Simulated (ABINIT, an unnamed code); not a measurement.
# BN (Qingsongite): G0W0 on several meshes in ABINIT

How does the mesh move the gap of BN (Qingsongite)?

Method: PBE and many-body steps on it, plane waves, in ABINIT 10.8.3.

Most raw output is cut from this account.

### 1. Starting point

It takes space group F-43m (No. 216, cubic). Conventional cell: a = 3.615 Å, b = 3.615 Å, c = 3.615 Å, α = 90.00°, β = 90.00°, γ = 90.00°. Nearest to B lie 4 N at 1.57 Å. N has 4 B at 1.57 Å nearest. Farther neighbours and most contacts between anions are not listed.

Coordinates:

```cif
data_structure
_symmetry_space_group_name_H-M 'F-43m'
_symmetry_Int_Tables_number 216
_cell_length_a 3.6150
_cell_length_b 3.6150
_cell_length_c 3.6150
_cell_angle_alpha 90.000
_cell_angle_beta 90.000
_cell_angle_gamma 90.000
_cell_volume 47.24
loop_
_atom_site_label
_atom_site_type_symbol
_atom_site_symmetry_multiplicity
_atom_site_Wyckoff_symbol
_atom_site_fract_x
_atom_site_fract_y
_atom_site_fract_z
_atom_site_occupancy
B1 B 4 a 0.00000 0.00000 0.00000 1
N1 N 4 d 0.25000 0.25000 0.75000 1
```

The cell and positions come from the Crystallography Open Database and are kept as given unless a step says otherwise.

### 2. Empty states on the mesh, 8×8×8 mesh, 226 bands

This step: ABINIT 10.8.3; DFT, PBE, plane waves, norm-conserving pseudopotentials.

The sums over transitions need many empty states on a uniform mesh; this step solves for them.

run.abi reads:

```
acell 3*1.0 Angstrom
rprim 
  -0.000000000000 1.807500000000 1.807500000000
  1.807500000000 0.000000000000 1.807500000000
  1.807500000000 1.807500000000 -0.000000000000
ntypat 2
znucl 5 7
natom 2
typat 1 2
xred 
  0.000000000000 0.000000000000 0.000000000000
  0.250000000000 0.250000000000 0.250000000000
pp_dirpath "pseudos"
pseudos "B.upf, N.upf"
ecut 36
ngkpt 8 8 8
nshiftk 1
shiftk 0 0 0
kptopt 1
chksymbreak 0
irdden 1
istwfk *1
nband 226
prtvol 0
optdriver 6
gwr_task "HDIAGO"
paral_kgb 0
occopt 1
indata_prefix "in"
outdata_prefix "out"
tmpdata_prefix "tmp"
```

Run with:

```bash
OMP_NUM_THREADS=1 mpirun -n 4 abinit run.abi > log
```

Wall time 7.7 s (4 MPI ranks of Arm Neoverse V2, shared host); peak memory 0.35 GiB; 30 s of CPU time.

This step gave:

| Property | Result |
| --- | --- |
| gap | 4.535 eV |
| k of the valence top | 0, 0, 0 |
| k of the conduction bottom | 0.5, 0.5, 0 |
| least direct gap | 8.878 eV |
| k points computed | 29 |
| lowest point of the top converged band, above the valence top | 374.1121 eV |

On this mesh the gap is 4.535 eV.

The density comes from a self-consistent run that is not shown.

### 3. Screening, 8×8×8 mesh, 91 bands, screening to 283 eV

The RPA dielectric matrix is built and inverted for each q.

This step: RPA screening on PBE, plane waves, norm-conserving pseudopotentials.

Changes to run.abi since step 2:

```diff
@@ -20,10 +20,11 @@
 chksymbreak 0
-irdden 1
 istwfk *1
-nband 226
-prtvol 0
-optdriver 6
-gwr_task "HDIAGO"
-paral_kgb 0
 occopt 1
+irdwfk 1
+optdriver 3
+nband 91
+ecuteps 10.4
+inclvkb 2
+awtr 1
+symchi 1
 indata_prefix "in"
```

Wall time 60 s (4 MPI ranks); peak memory 0.77 GiB.

Numbers from this step:

```
ε∞ with local fields, on this mesh, along the program's q direction : 4.310
the same without local fields                                       : 4.661
plasma frequency                                                    : 30.56 eV
plane waves in the screening matrix                                 : 137
```

Local fields lower ε∞ by 8 %.

### 4. 8×8×8

The self-energy is evaluated for the states that the input lists, and the levels follow from it, in one-shot runs by the linearised quasiparticle equation.

This step: G0W0 on PBE, plane waves, norm-conserving pseudopotentials.

Changes to run.abi since step 3:

```diff
@@ -23,8 +23,17 @@
 irdwfk 1
-optdriver 3
+optdriver 4
 nband 91
+gwcalctyp 0
+ecutsigx 36
+symsigma 1
+nkptgw 2
+kptgw 
+  0.0000000000 0.0000000000 0.0000000000
+  0.5000000000 0.5000000000 0.0000000000
+bdgw 
+  2 7
+  3 6
 ecuteps 10.4
-inclvkb 2
-awtr 1
-symchi 1
+irdscr 1
+ppmodel 1
 indata_prefix "in"
```

Run time: 8.7 s. Hardware: 4 MPI ranks; peak memory 0.79 GiB.

This step gave:

```
G0W0 gap on the points computed              : 6.050 eV
starting gap on the mesh                     : 4.535 eV
k of the valence top                         : 0, 0, 0
k of the conduction bottom                   : 0.5, 0.5, 0
Z at the valence top                         : 0.827
Z at the conduction bottom                   : 0.854
least direct G0W0 gap on the computed points : 10.96 eV
```

The gap on the mesh goes from 4.53 eV to 6.05 eV, a correction of +1.52 eV.

### 5. Empty states on the mesh, 6×6×6 mesh, 99 bands

This step: DFT, PBE, plane waves, norm-conserving pseudopotentials.

Changes to run.abi since step 4:

```diff
@@ -15,3 +15,3 @@
 ecut 36
-ngkpt 8 8 8
+ngkpt 6 6 6
 nshiftk 1
@@ -20,20 +20,10 @@
 chksymbreak 0
+irdden 1
 istwfk *1
+nband 99
+prtvol 0
+optdriver 6
+gwr_task "HDIAGO"
+paral_kgb 0
 occopt 1
-irdwfk 1
-optdriver 4
-nband 91
-gwcalctyp 0
-ecutsigx 36
-symsigma 1
-nkptgw 2
-kptgw 
-  0.0000000000 0.0000000000 0.0000000000
-  0.5000000000 0.5000000000 0.0000000000
-bdgw 
-  2 7
-  3 6
-ecuteps 10.4
-irdscr 1
-ppmodel 1
 indata_prefix "in"
```

The job ended after 4.5 s (4 MPI ranks; peak memory 0.28 GiB).

Numbers from this step:

* gap: 4.535 eV
* k of the valence top: 0, 0, 0
* k of the conduction bottom: 0.5, 0.5, 0
* least direct gap: 8.878 eV
* k points computed: 16
* lowest point of the top converged band, above the valence top: 192.0699 eV

On this mesh the gap is 4.535 eV.

### 6. Screening, 6×6×6 mesh, 91 bands, screening to 283 eV

This step: RPA screening on PBE, plane waves, norm-conserving pseudopotentials.

Changes to run.abi since step 5:

```diff
@@ -20,10 +20,11 @@
 chksymbreak 0
-irdden 1
 istwfk *1
-nband 99
-prtvol 0
-optdriver 6
-gwr_task "HDIAGO"
-paral_kgb 0
 occopt 1
+irdwfk 1
+optdriver 3
+nband 91
+ecuteps 10.4
+inclvkb 2
+awtr 1
+symchi 1
 indata_prefix "in"
```

The job ended after 14 s (4 MPI ranks; peak memory 0.5 GiB).

This step gave:

| Quantity | Value |
| --- | --- |
| ε∞ with local fields, on this mesh, along the program's q direction | 4.389 |
| the same without local fields | 4.743 |
| plasma frequency | 30.56 eV |
| plane waves in the screening matrix | 137 |

### 7. 6×6×6

This step: G0W0 on PBE, plane waves, norm-conserving pseudopotentials.

Changes to run.abi since step 6:

```diff
@@ -23,8 +23,17 @@
 irdwfk 1
-optdriver 3
+optdriver 4
 nband 91
+gwcalctyp 0
+ecutsigx 36
+symsigma 1
+nkptgw 2
+kptgw 
+  0.0000000000 0.0000000000 0.0000000000
+  0.5000000000 0.5000000000 0.0000000000
+bdgw 
+  2 7
+  3 6
 ecuteps 10.4
-inclvkb 2
-awtr 1
-symchi 1
+irdscr 1
+ppmodel 1
 indata_prefix "in"
```

Wall time 5.3 s (4 MPI ranks); peak memory 0.51 GiB; 21 s of CPU time.

This step gave:

| Quantity | Value |
| --- | --- |
| G0W0 gap on the points computed | 6.049 eV |
| starting gap on the mesh | 4.535 eV |
| k of the valence top | 0, 0, 0 |
| k of the conduction bottom | 0.5, 0.5, 0 |
| Z at the valence top | 0.826 |
| Z at the conduction bottom | 0.854 |
| least direct G0W0 gap on the computed points | 10.96 eV |

Against G0W0 in ABINIT (8×8×8 mesh, 91 bands, screening to 283 eV, Godby-Needs plasmon pole), the gap moves by −0.001 eV.

### 8. Empty states on the mesh, 12×12×12 mesh, 99 bands

This step: DFT, PBE, plane waves, norm-conserving pseudopotentials.

Changes to run.abi since step 7:

```diff
@@ -15,3 +15,3 @@
 ecut 36
-ngkpt 6 6 6
+ngkpt 12 12 12
 nshiftk 1
@@ -20,20 +20,10 @@
 chksymbreak 0
+irdden 1
 istwfk *1
+nband 99
+prtvol 0
+optdriver 6
+gwr_task "HDIAGO"
+paral_kgb 0
 occopt 1
-irdwfk 1
-optdriver 4
-nband 91
-gwcalctyp 0
-ecutsigx 36
-symsigma 1
-nkptgw 2
-kptgw 
-  0.0000000000 0.0000000000 0.0000000000
-  0.5000000000 0.5000000000 0.0000000000
-bdgw 
-  2 7
-  3 6
-ecuteps 10.4
-irdscr 1
-ppmodel 1
 indata_prefix "in"
```

It took 14 s on 4 MPI ranks; peak memory 0.38 GiB; 57 s of CPU time.

Numbers from this step:

- gap: 4.535 eV
- k of the valence top: 0, 0, 0
- k of the conduction bottom: 0.5, 0.5, 0
- least direct gap: 8.878 eV
- k points computed: 72
- lowest point of the top converged band, above the valence top: 192.0699 eV

On this mesh the gap is 4.535 eV.

### 9. Screening, 12×12×12 mesh, 91 bands, screening to 283 eV

This step: RPA screening on PBE, plane waves, norm-conserving pseudopotentials.

Changes to run.abi since step 8:

```diff
@@ -20,10 +20,11 @@
 chksymbreak 0
-irdden 1
 istwfk *1
-nband 99
-prtvol 0
-optdriver 6
-gwr_task "HDIAGO"
-paral_kgb 0
 occopt 1
+irdwfk 1
+optdriver 3
+nband 91
+ecuteps 10.4
+inclvkb 2
+awtr 1
+symchi 1
 indata_prefix "in"
```

Run time: 9.6 min. Hardware: 4 MPI ranks; peak memory 1.8 GiB.

Numbers from this step:

```yaml
eps_infinity_with_local_fields_on_this_mesh_along_the_program_s_q_direction: 4.297
the_same_without_local_fields: 4.647
plasma_frequency: 30.56 eV
plane_waves_in_the_screening_matrix: 137
```

### 10. 12×12×12

This step: G0W0 on PBE, plane waves, norm-conserving pseudopotentials.

Changes to run.abi since step 9:

```diff
@@ -23,8 +23,17 @@
 irdwfk 1
-optdriver 3
+optdriver 4
 nband 91
+gwcalctyp 0
+ecutsigx 36
+symsigma 1
+nkptgw 2
+kptgw 
+  0.0000000000 0.0000000000 0.0000000000
+  0.5000000000 0.5000000000 0.0000000000
+bdgw 
+  2 7
+  3 6
 ecuteps 10.4
-inclvkb 2
-awtr 1
-symchi 1
+irdscr 1
+ppmodel 1
 indata_prefix "in"
```

The job ended after 21 s (4 MPI ranks; peak memory 1.6 GiB; 85 s of CPU time).

This step gave:

| Quantity | Value |
| --- | --- |
| G0W0 gap on the points computed | 6.047 eV |
| starting gap on the mesh | 4.535 eV |
| k of the valence top | 0, 0, 0 |
| k of the conduction bottom | 0.5, 0.5, 0 |
| least direct G0W0 gap on the computed points | 10.96 eV |

Against G0W0 in ABINIT (8×8×8 mesh, 91 bands, screening to 283 eV, Godby-Needs plasmon pole), the gap moves by −0.003 eV.

### 11. Side by side

Times are wall times on 4 MPI ranks of Arm Neoverse V2, shared host, good to a factor of about two. A run's time includes the screening step that it read.

```tsv
run	mesh	bands	screening cutoff (eV)	DFT gap (eV)	gap on the mesh (eV)	direct (eV)	ε∞ used	time
8×8×8	8×8×8	91	283	4.535	6.050	10.963	4.31	69 s
6×6×6	6×6×6	91	283	4.535	6.049	10.962	4.39	20 s
12×12×12	12×12×12	91	283	4.535	6.047	10.960	4.30	10 min
```

### 12. Outcome

- 8×8×8: 6.050 eV
- 6×6×6: 6.049 eV
- 12×12×12: 6.047 eV
- known limits: not at the basis limit; coarse k mesh

What this shows: 6×6×6: −0.001 eV against 8×8×8. 12×12×12: −0.003 eV against 8×8×8. Bands and cutoff are finite, so the gap is not at the basis limit. The miss can reach some tenths of an eV and take either sign; the mesh is an error of its own. In the G0W0 runs levels were corrected at 2 k points alone, so a gap called «on the mesh» is the least over those, and an edge elsewhere would be missed.

[Paths, hosts, dates, memory and timing lines, banners, echoed tables and standing remarks are left out of the program output.]

[Logs are printed without paths, hosts, clocks, repeated set-up lines and the standing remarks that a program may print on its own settings, such as how far it seeks lower states.]

[Runs of the session that timed out or met a known fault of the program may be left out.]

[Hosts, paths, dates, database ids (printed as entryN), source tags and the programs' standing remarks are cut or masked in the printed files.]

[G0W0 gaps are taken among the corrected bands and points alone; a level outside them can change the order at an edge.]

[Where the unnamed code stands beside ABINIT at settings called matched, ABINIT's density can come from a denser mesh and the files from another edition; pairs whose starting gaps differed by over 0.03 eV were left out, so agreement reads better than it is.]
